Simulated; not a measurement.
Wanted: a low index with the onset over 4 eV, as computed with an electronic-structure code, PBEsol, independent particles, without spin-orbit coupling.

Task: Which candidate fits best?
A. TiO2 (P4_2/mnm)
B. CaSe (Fm-3m)
C. SiC (F-43m)
D. C (Fd-3m)
E. MoSe2 (P6_3/mmc)

Result: D. C: onset 5.54 eV, n(1550 nm) = 2.46, ε∞ 6.04; TiO2: onset 2.34 eV, n(1550 nm) = 2.81, ε∞ 7.66/9.05; MoSe2: onset 1.38 eV, n(1550 nm) = 4.35, ε∞ 17.43/10.71; CaSe: onset 2.88 eV, n(1550 nm) = 2.54, ε∞ 6.32; SiC: onset 4.45 eV, n(1550 nm) = 2.73, ε∞ 7.35. Onset means α over 10⁴ cm⁻¹ along the first axis, or the direct gap if that lies higher, at a semilocal gap, which is as a rule too small; an indirect gap lets a real crystal absorb weakly lower down.

Wall times in the study that this comes from, which may hold more runs than are used here (cutoff 420 eV), on shared hosts:

| run | level | formula | atoms | k-mesh | dense mesh | hardware | wall time |
| --- | --- | --- | --- | --- | --- | --- | --- |
| SCF and bands | PBE | TiO2 | 6 | 5×5×8 | – | 4 threads of Arm Neoverse N1 | 3.4 s |
| SCF and optical response | PBEsol | TiO2 | 6 | 5×5×8 | 6×6×8 | 4 threads of Arm Neoverse N1 | 35 s |
| SCF and bands | PBE | MoSe2 | 6 | 8×8×2 | – | 4 threads of Arm Neoverse V2 | 4.5 s |
| SCF and optical response | PBEsol | MoSe2 | 6 | 8×8×2 | 9×9×2 | 4 threads of Arm Neoverse V2 | 97 s |
| SCF and bands | PBEsol | CaSe | 2 | 7×7×7 | – | 4 threads of AMD EPYC 7B13 (Zen 3) | 0.72 s |
| SCF and optical response | PBEsol | CaSe | 2 | 7×7×7 | 8×8×8 | 4 threads of AMD EPYC 7B13 (Zen 3) | 4.8 s |
| SCF and bands | PBE | SiC | 2 | 9×9×9 | – | 4 threads of Arm Neoverse V2 | 1 s |
| SCF and optical response | PBEsol | SiC | 2 | 9×9×9 | 12×12×12 | 4 threads of Arm Neoverse V2 | 3.1 s |
| SCF and bands | PBE | C | 2 | 11×11×11 | – | 4 threads of Arm Neoverse V2 | 0.31 s |
| SCF and optical response | PBEsol | C | 2 | 11×11×11 | 14×14×14 | 4 threads of Arm Neoverse V2 | 2 s |
